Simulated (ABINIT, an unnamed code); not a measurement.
TlCl (Fm-3m), treated twice.

It takes space group Fm-3m (No. 225, cubic). The conventional cell has a = 6.439 Å, b = 6.439 Å, c = 6.439 Å, α = 90.00°, β = 90.00°, γ = 90.00°. Nearest to Tl lie 6 Cl at 3.22 Å. Nearest to Cl lie 6 Tl at 3.22 Å. Farther neighbours and most contacts between anions are not listed.

```xyz
2
Lattice="0.0000 3.2196 3.2196 3.2196 0.0000 3.2196 3.2196 3.2196 0.0000" Properties=species:S:1:pos:R:3 pbc="T T T"
Tl    0.0000    0.0000    0.0000
Cl    3.2196    3.2196    3.2196
```

The cell and positions are those that the Materials Project relaxed with its own functionals (PBE, PBE+U or r2SCAN), kept fixed. This is not the form that TlCl usually takes at ambient conditions. Spin-orbit coupling is left out unless a run names it.

The first (ABINIT, G0W0 on LDA, norm-conserving files, 4×4×4 mesh, 91 bands, screening to 141.5 eV, Godby-Needs plasmon pole) moved the gap on the mesh from 2.18 eV to 3.80 eV.

Q: What gap does the second give (unnamed code, G0W0 on LDA, norm-conserving files, 4×4×4 mesh, 91 bands, screening to 141.5 eV, Godby-Needs plasmon pole)?

3.82 eV, that is +0.02 eV from the first. The unnamed code solves the quasiparticle equation, where the first program linearises it; linearised, the unnamed code gives 3.832 eV. The starting gaps are 2.175 eV and 2.174 eV, so the corrections differ by +0.025 eV. No run here separates the causes.

In the G0W0 run levels were corrected at 2 k points alone, so a gap called «on the mesh» is the least over those, and an edge elsewhere would be missed.

Where an edge is built on 6p states of lead, bismuth or thallium, scalar-relativistic gaps usually stand too wide, by a few tenths to over one eV.

Wall times in the study that this comes from, which may hold more runs than are used here (LDA, TlCl, 2 atoms), on shared hosts:

| program | run | k-mesh | cutoff | bands | empty bands | screening cutoff | frequencies | hardware | wall time |
| --- | --- | --- | --- | --- | --- | --- | --- | --- | --- |
| unnamed code | G0W0 | 4×4×4 | 734.7 eV | – | 81 | 141.5 eV | plasmon pole | 4 threads of Arm Neoverse N1 | 9 s |

Each time is that of one step. Some steps read the files of earlier runs, which need not all be listed here.

[Paths, hosts, dates, memory and timing lines, banners, echoed tables and standing remarks are left out of the program output.]

[Logs are printed without paths, hosts, clocks, repeated set-up lines and the standing remarks that a program may print on its own settings, such as how far it seeks lower states.]

[Runs of the session that timed out or met a known fault of the program may be left out.]

[Hosts, paths, dates, database ids (printed as entryN), source tags and the programs' standing remarks are cut or masked in the printed files.]

[G0W0 gaps are taken among the corrected bands and points alone; a level outside them can change the order at an edge.]

[Where the unnamed code stands beside ABINIT at settings called matched, ABINIT's density can come from a denser mesh and the files from another edition; pairs whose starting gaps differed by over 0.03 eV were left out, so agreement reads better than it is.]
